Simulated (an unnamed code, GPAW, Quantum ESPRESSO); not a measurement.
# Bands by layer and vacuum level of monolayer T-NiS2, part 4 of 8

Aim: the bands that angle-resolved photoemission would see on monolayer T-NiS2, and the vacuum level.

unnamed code, Quantum ESPRESSO 7.5 and GPAW 26.7.0; DFT, PBEsol, plane-wave PAW, default files, scalar-relativistic (the session's first sound run).

So far, gap on the k-mesh (eV): step 3 (relaxing the atoms, PBEsol) 0.763; step 4 (layer-resolved bands, DOS and potential, PBEsol) 0.479; step 5 (the same cell in Quantum ESPRESSO) 0.483.

### 7. Projected DOS and spectra

Level of this step: DFT, PBEsol, plane waves, ultrasoft GBRV pseudopotentials, scalar-relativistic (Quantum ESPRESSO).

projwfc.x splits the states by atom and shell, which the spectra need, since each shell has its own cross section.

Input file projwfc.in:

```
&projwfc
  prefix = 'pes'
  outdir = './tmp'
  filpdos = 'pes'
  ngauss = 0
  degauss = 0.00882
  DeltaE = 0.05
  Emin = -31.06
  Emax = 10.94
/
```

Run with:

```sh
> OMP_NUM_THREADS=1 mpirun -n 4 projwfc.x -in projwfc.in > projwfc.out
```

The log of the run:

```text
[banner, memory and clock lines left out]
Program PROJWFC v.7.5 starts

          URL

     ./tmp/pes.save/

     IMPORTANT: XC functional enforced from input :
     Exchange-correlation= PBESOL
                           (   1   4  10   8   0   0   0)
     Any further DFT definition will be discarded
     Please, verify this is what you really want

     Check: negative core charge=   -0.000004

     negative rho (up, down):  5.472E-04 5.473E-04

     Gaussian broadening (read from input): ngauss,degauss=   0    0.008820

     Calling projwave ....
     one sub-group per band group will be used

     linear algebra parallelized on   4 procs

  Problem Sizes
  natomwfc =           21
  nx       =           11
  nbnd     =           24
  nkstot   =           38
  npwx     =         1212
  nkb      =           54

     Atomic states used for projection
     (read from pseudopotential files):

     state #   1: atom   1 (S  ), wfc  1 (l=0 m= 1)
     state #   2: atom   1 (S  ), wfc  2 (l=1 m= 1)
     state #   3: atom   1 (S  ), wfc  2 (l=1 m= 2)
     state #   4: atom   1 (S  ), wfc  2 (l=1 m= 3)
     state #   5: atom   2 (Ni ), wfc  1 (l=0 m= 1)
     state #   6: atom   2 (Ni ), wfc  2 (l=1 m= 1)
     state #   7: atom   2 (Ni ), wfc  2 (l=1 m= 2)
     state #   8: atom   2 (Ni ), wfc  2 (l=1 m= 3)
     state #   9: atom   2 (Ni ), wfc  3 (l=2 m= 1)
     state #  10: atom   2 (Ni ), wfc  3 (l=2 m= 2)
     state #  11: atom   2 (Ni ), wfc  3 (l=2 m= 3)
     state #  12: atom   2 (Ni ), wfc  3 (l=2 m= 4)
     state #  13: atom   2 (Ni ), wfc  3 (l=2 m= 5)
     state #  14: atom   2 (Ni ), wfc  4 (l=0 m= 1)
     state #  15: atom   2 (Ni ), wfc  5 (l=1 m= 1)
     state #  16: atom   2 (Ni ), wfc  5 (l=1 m= 2)
     state #  17: atom   2 (Ni ), wfc  5 (l=1 m= 3)
     state #  18: atom   3 (S  ), wfc  1 (l=0 m= 1)
     state #  19: atom   3 (S  ), wfc  2 (l=1 m= 1)
     state #  20: atom   3 (S  ), wfc  2 (l=1 m= 2)
     state #  21: atom   3 (S  ), wfc  2 (l=1 m= 3)

 k =   0.0000000000  0.0000000000  0.0000000000
==== e(   1) =  -105.25675 eV ====
     psi = 0.987*[#   5]+0.004*[#   2]+0.004*[#  19]+0.002*[#   1]+0.002*[#  18]

    |psi|^2 = 1.000
==== e(   2) =   -65.80117 eV ====
     psi = 0.499*[#   7]+0.499*[#   8]
    |psi|^2 = 1.000
==== e(   3) =   -65.80117 eV ====
     psi = 0.499*[#   7]+0.499*[#   8]
    |psi|^2 = 1.000
==== e(   4) =   -65.75483 eV ====
     psi = 0.999*[#   6]
    |psi|^2 = 1.000
==== e(   5) =   -16.46472 eV ====
     psi = 0.329*[#   1]+0.329*[#  18]+0.294*[#  14]+0.021*[#   2]+0.021*[#  19]
          +0.004*[#   5]+0.002*[#   9]
    |psi|^2 = 1.000
==== e(   6) =   -13.92952 eV ====
     psi = 0.353*[#   1]+0.353*[#  18]+0.281*[#  15]+0.006*[#   2]+0.006*[#  19]

    |psi|^2 = 0.999
==== e(   7) =    -6.72031 eV ====
     psi = 0.314*[#   2]+0.314*[#  19]+0.262*[#   9]+0.044*[#   1]+0.044*[#  18]
          +0.008*[#  14]+0.003*[#   5]
    |psi|^2 = 0.989
==== e(   8) =    -6.00843 eV ====
     psi = 0.248*[#  12]+0.248*[#  13]+0.089*[#  10]+0.089*[#  11]+0.078*[#   3]
          +0.078*[#   4]+0.078*[#  20]+0.078*[#  21]
    |psi|^2 = 0.986
==== e(   9) =    -6.00843 eV ====
     psi = 0.248*[#  12]+0.248*[#  13]+0.089*[#  10]+0.089*[#  11]+0.078*[#   3]
          +0.078*[#   4]+0.078*[#  20]+0.078*[#  21]
    |psi|^2 = 0.986
==== e(  10) =    -4.01654 eV ====
     psi = 0.361*[#  10]+0.361*[#  11]+0.128*[#  12]+0.128*[#  13]
    |psi|^2 = 0.977
==== e(  11) =    -4.01653 eV ====
     psi = 0.361*[#  10]+0.361*[#  11]+0.128*[#  12]+0.128*[#  13]
    |psi|^2 = 0.977
==== e(  12) =    -2.79051 eV ====
     psi = 0.712*[#   9]+0.109*[#   2]+0.109*[#  19]+0.028*[#  14]+0.016*[#   1]
          +0.016*[#  18]+0.001*[#   5]
    |psi|^2 = 0.991
==== e(  13) =    -2.19749 eV ====
     psi = 0.490*[#   2]+0.490*[#  19]+0.009*[#   1]+0.009*[#  18]
    |psi|^2 = 0.998
==== e(  14) =    -1.29096 eV ====
     psi = 0.228*[#   3]+0.228*[#   4]+0.228*[#  20]+0.228*[#  21]+0.043*[#  16]
          +0.043*[#  17]
    |psi|^2 = 0.997
==== e(  15) =    -1.29096 eV ====
     psi = 0.228*[#   3]+0.228*[#   4]+0.228*[#  20]+0.228*[#  21]+0.043*[#  16]
          +0.043*[#  17]
    |psi|^2 = 0.997
==== e(  16) =     0.65631 eV ====
     psi = 0.171*[#   3]+0.171*[#   4]+0.171*[#  20]+0.171*[#  21]+0.117*[#  12]
          +0.117*[#  13]+0.040*[#  10]+0.040*[#  11]
    |psi|^2 = 0.996
[...]
psi = 0.171*[#   3]+0.171*[#   4]+0.171*[#  20]+0.171*[#  21]+0.117*[#  12]
          +0.117*[#  13]+0.040*[#  10]+0.040*[#  11]
[...]
psi = 0.026*[#  14]+0.004*[#   1]+0.004*[#  18]+0.003*[#   2]+0.003*[#  19]

[...]
psi = 0.036*[#  15]+0.009*[#   1]+0.009*[#  18]
[...]
psi = 0.052*[#  14]+0.009*[#   1]+0.009*[#  18]+0.005*[#   2]+0.005*[#  19]

[...]
psi = 0.408*[#  15]+0.081*[#   1]+0.081*[#  18]+0.003*[#   2]+0.003*[#  19]

[...]
psi = 0.086*[#  15]+0.014*[#   1]+0.014*[#  18]
[...]
psi = 0.341*[#  16]+0.341*[#  17]+0.018*[#   3]+0.018*[#   4]+0.018*[#  20]
          +0.018*[#  21]
[...]
psi = 0.341*[#  16]+0.341*[#  17]+0.018*[#   3]+0.018*[#   4]+0.018*[#  20]
          +0.018*[#  21]
[...]
k =   0.0000000000  0.0962250449  0.0000000000
[...]
psi = 0.499*[#   7]+0.499*[#   8]
[...]
psi = 0.499*[#   7]+0.499*[#   8]
[...]
psi = 0.999*[#   6]
[...]
+0.013*[#  16]+0.013*[#  17]+0.004*[#   5]+0.002*[#   9]+0.002*[#   3]
          +0.002*[#   4]+0.002*[#  20]+0.002*[#  21]
[...]
+0.001*[#  10]+0.001*[#  11]
[...]
+0.009*[#  14]+0.003*[#   5]
[...]
+0.079*[#  21]+0.075*[#  10]+0.075*[#  11]+0.013*[#   2]+0.013*[#  19]
          +0.008*[#  15]+0.002*[#  16]+0.002*[#  17]
[...]
+0.078*[#   4]+0.078*[#  20]+0.078*[#  21]+0.002*[#  16]+0.002*[#  17]

[...]
+0.009*[#   4]+0.009*[#  20]+0.009*[#  21]+0.002*[#   9]+0.002*[#  16]
          +0.002*[#  17]
[...]
+0.007*[#   4]+0.007*[#  20]+0.007*[#  21]+0.001*[#  16]+0.001*[#  17]

[...]
+0.020*[#  18]+0.013*[#   3]+0.013*[#   4]+0.013*[#  20]+0.013*[#  21]
          +0.003*[#  10]+0.003*[#  11]+0.002*[#  12]+0.002*[#  13]+0.002*[#  16]
          +0.002*[#  17]+0.001*[#   5]
[...]
+0.007*[#  18]+0.003*[#   3]+0.003*[#   4]+0.003*[#  20]+0.003*[#  21]

[...]
+0.020*[#  21]+0.015*[#   1]+0.015*[#  18]
[...]
+0.118*[#  11]+0.023*[#  12]+0.023*[#  13]
[...]
+0.002*[#  21]
[...]
+0.005*[#  20]+0.005*[#  21]+0.002*[#  10]+0.002*[#  11]
[...]
+0.001*[#  17]
[...]
+0.001*[#  20]+0.001*[#  21]+0.001*[#  16]+0.001*[#  17]
[...]
k =   0.0000000000  0.4811252243  0.0000000000
[...]
psi = 0.498*[#   7]+0.498*[#   8]
[...]
psi = 0.499*[#   7]+0.499*[#   8]
[...]
psi = 0.998*[#   6]
[...]
+0.002*[#   3]+0.002*[#   4]+0.002*[#  20]+0.002*[#  21]
[...]
+0.020*[#  21]+0.012*[#   1]+0.012*[#  18]+0.002*[#  14]
[...]
+0.001*[#   1]+0.001*[#  10]+0.001*[#  11]+0.001*[#  18]
[...]
k =   0.0000000000 -0.5773502692  0.0000000000
[...]
psi = 0.498*[#   7]+0.498*[#   8]
[...]
psi = 0.499*[#   7]+0.499*[#   8]
[...]
psi = 0.998*[#   6]
[...]
+0.018*[#  18]+0.018*[#  12]+0.018*[#  13]+0.005*[#   5]
[...]
+0.014*[#  20]+0.014*[#  21]+0.009*[#   1]+0.009*[#  18]
[...]
+0.022*[#   2]+0.022*[#  19]+0.011*[#   1]+0.011*[#  18]
[...]
psi = 0.427*[#  12]+0.427*[#  13]+0.070*[#  10]+0.070*[#  11]
[...]
psi = 0.002*[#  14]
[...]
k =   0.0833333333  0.1443375673  0.0000000000
[...]
psi = 0.499*[#   7]+0.499*[#   8]
[...]
psi = 0.499*[#   7]+0.499*[#   8]
[...]
psi = 0.999*[#   6]
[...]
k =   0.0833333333  0.2405626121  0.0000000000
[...]
psi = 0.998*[#   6]
[...]
k =   0.0833333333  0.3367876570  0.0000000000
[...]
psi = 0.998*[#   6]
[...]
k =   0.0833333333  0.4330127019  0.0000000000
[...]
psi = 0.998*[#   6]
[...]
k =   0.0833333333  0.5292377467  0.0000000000
[...]
psi = 0.998*[#   6]
[...]
k =   0.1666666667  0.2886751346  0.0000000000
[...]
psi = 0.998*[#   6]
[...]
k =   0.1666666667  0.3849001794  0.0000000000
[...]
psi = 0.998*[#   6]
[...]
k =   0.1666666667  0.4811252243  0.0000000000
[...]
psi = 0.998*[#   6]
[...]
k =   0.1666666667  0.5773502692  0.0000000000
[...]
psi = 0.998*[#   6]
[...]
k =   0.2500000000  0.4330127018  0.0000000000
[...]
psi = 0.998*[#   6]
[...]
+0.027*[#  15]+0.019*[#  16]+0.019*[#  17]+0.007*[#   1]+0.007*[#
[... cut ...]
V ====
[...]
k =   0.0000000000  0.2886751346  0.0000000000
[...]
psi = 0.499*[#   7]+0.499*[#   8]
[...]
psi = 0.499*[#   7]+0.499*[#   8]
[...]
psi = 0.998*[#   6]
[...]
+0.002*[#   5]
[...]
+0.001*[#   2]+0.001*[#   9]+0.001*[#  19]
[...]
+0.001*[#   3]+0.001*[#   4]+0.001*[#  20]+0.001*[#  21]
[...]
+0.001*[#  11]
[...]
+0.002*[#  21]+0.001*[#  10]+0.001*[#  11]
[...]
+0.009*[#   2]+0.009*[#  19]+0.002*[#  10]+0.002*[#  11]
[...]
k =   0.0000000000  0.3849001795  0.0000000000
[...]
psi = 0.498*[#   7]+0.498*[#   8]
[...]
psi = 0.499*[#   7]+0.499*[#   8]
[...]
psi = 0.998*[#   6]
[...]
+0.009*[#  19]+0.003*[#   5]+0.001*[#  12]+0.001*[#  13]
[...]
+0.006*[#  16]+0.006*[#  17]+0.002*[#   5]
[...]
+0.005*[#  14]+0.002*[#  15]
[...]
+0.011*[#  17]+0.002*[#  14]
[...]
+0.003*[#  17]+0.001*[#  14]
[...]
+0.020*[#  21]+0.015*[#   1]+0.015*[#  18]
[...]
+0.118*[#  11]+0.023*[#  12]+0.023*[#  13]
[...]
+0.002*[#  21]
[...]
+0.005*[#  20]+0.005*[#  21]+0.002*[#  10]+0.002*[#  11]
[...]
+0.002*[#   2]+0.002*[#  19]
[...]
+0.001*[#  17]
[...]
+0.001*[#  20]+0.001*[#  21]+0.001*[#  16]+0.001*[#  17]
[...]
k =   0.0000000000  0.4811252243  0.0000000000
[...]
psi = 0.498*[#   7]+0.498*[#   8]
[...]
psi = 0.499*[#   7]+0.499*[#   8]
[...]
psi = 0.998*[#   6]
[...]
+0.002*[#  11]+0.001*[#   5]
[...]
+0.009*[#  15]+0.004*[#   5]
[...]
+0.010*[#  14]
[...]
+0.009*[#  17]
[...]
+0.002*[#   3]+0.002*[#   4]+0.002*[#  20]+0.002*[#  21]
[...]
+0.007*[#  16]+0.007*[#  17]
[...]
+0.020*[#  21]+0.012*[#   1]+0.012*[#  18]+0.002*[#  14]
[...]
+0.132*[#  11]+0.016*[#  12]+0.016*[#  13]
[...]
+0.023*[#   2]+0.023*[#  19]+0.022*[#  14]+0.003*[#  12]+0.003*[#  13]
          +0.003*[#  10]+0.003*[#  11]+0.002*[#   9]+0.001*[#   3]+0.001*[#   4]
          +0.001*[#  20]+0.001*[#  21]
[...]
psi = 0.166*[#  15]+0.014*[#   1]+0.014*[#  18]+0.010*[#   3]+0.010*[#   4]
          +0.010*[#  20]+0.010*[#  21]+0.008*[#  16]+0.008*[#  17]+0.003*[#   9]
          +0.003*[#  14]+0.002*[#   2]+0.002*[#  19]+0.002*[#  12]+0.002*[#  13]

[...]
psi = 0.003*[#  15]+0.002*[#   2]+0.002*[#  19]+0.002*[#  16]+0.002*[#  17]
          +0.001*[#   1]+0.001*[#  10]+0.001*[#  11]+0.001*[#  18]
[...]
psi = 0.005*[#  14]+0.005*[#   2]+0.005*[#  19]+0.003*[#  15]+0.003*[#   9]
          +0.002*[#  10]+0.002*[#  11]+0.002*[#  16]+0.002*[#  17]+0.001*[#   3]
          +0.001*[#   4]+0.001*[#  20]+0.001*[#  21]
    |psi|^2 = 0.035
==== e(  23) =     7.95283 eV ====
     psi = 0.008*[#  16]+0.008*[#  17]+0.005*[#  15]+0.003*[#   2]+0.003*[#  19]
          +0.002*[#   3]+0.002*[#   4]+0.002*[#  20]+0.002*[#  21]+0.002*[#   1]
          +0.002*[#  18]
    |psi|^2 = 0.039
==== e(  24) =     8.08055 eV ====
     psi = 0.020*[#  15]+0.011*[#  14]+0.006*[#  16]+0.006*[#  17]+0.005*[#   2]
          +0.005*[#  19]+0.003*[#   3]+0.003*[#   4]+0.003*[#  20]+0.003*[#  21]
          +0.002*[#   1]+0.002*[#  18]+0.002*[#   9]
    |psi|^2 = 0.073

 k =   0.0000000000 -0.5773502692  0.0000000000
==== e(   1) =  -105.25588 eV ====
     psi = 0.987*[#   5]+0.003*[#   3]+0.003*[#   4]+0.003*[#  20]+0.003*[#  21]

    |psi|^2 = 1.000
==== e(   2) =   -65.80774 eV ====
     psi = 0.498*[#   7]+0.498*[#   8]
    |psi|^2 = 1.000
==== e(   3) =   -65.80238 eV ====
     psi = 0.499*[#   7]+0.499*[#   8]
    |psi|^2 = 1.000
==== e(   4) =   -65.75351 eV ====
     psi = 0.998*[#   6]
    |psi|^2 = 1.000
==== e(   5) =   -14.12663 eV ====
     psi = 0.333*[#   1]+0.333*[#  18]+0.150*[#  16]+0.150*[#  17]+0.018*[#  15]
          +0.004*[#   2]+0.004*[#  19]+0.002*[#   3]+0.002*[#   4]+0.002*[#  20]
          +0.002*[#  21]
    |psi|^2 = 0.999
==== e(   6) =   -13.76391 eV ====
     psi = 0.422*[#   1]+0.422*[#  18]+0.059*[#  14]+0.020*[#  10]+0.020*[#  11]
          +0.018*[#
```

Numbers from this step:

| Property | Result |
| --- | --- |
| gap from the DOS mesh | 0.483 eV |
| share of occupied states in no projected shell | 0.0078 of the occupied states in the window |

(Part 4 of 8 ends here.)

[Logs are printed without paths, hosts, clocks, repeated set-up lines and the standing remarks that a program may print on its own settings, such as how far it seeks lower states.]

[Hosts, paths, dates, database ids (printed as entryN), source tags and the programs' standing remarks are cut or masked in the printed files.]

[Maps of the electrostatic potential energy from the unnamed code leave out the sawtooth potential of an applied field or a dipole correction, so their vacuum need not be flat; work functions include it.]
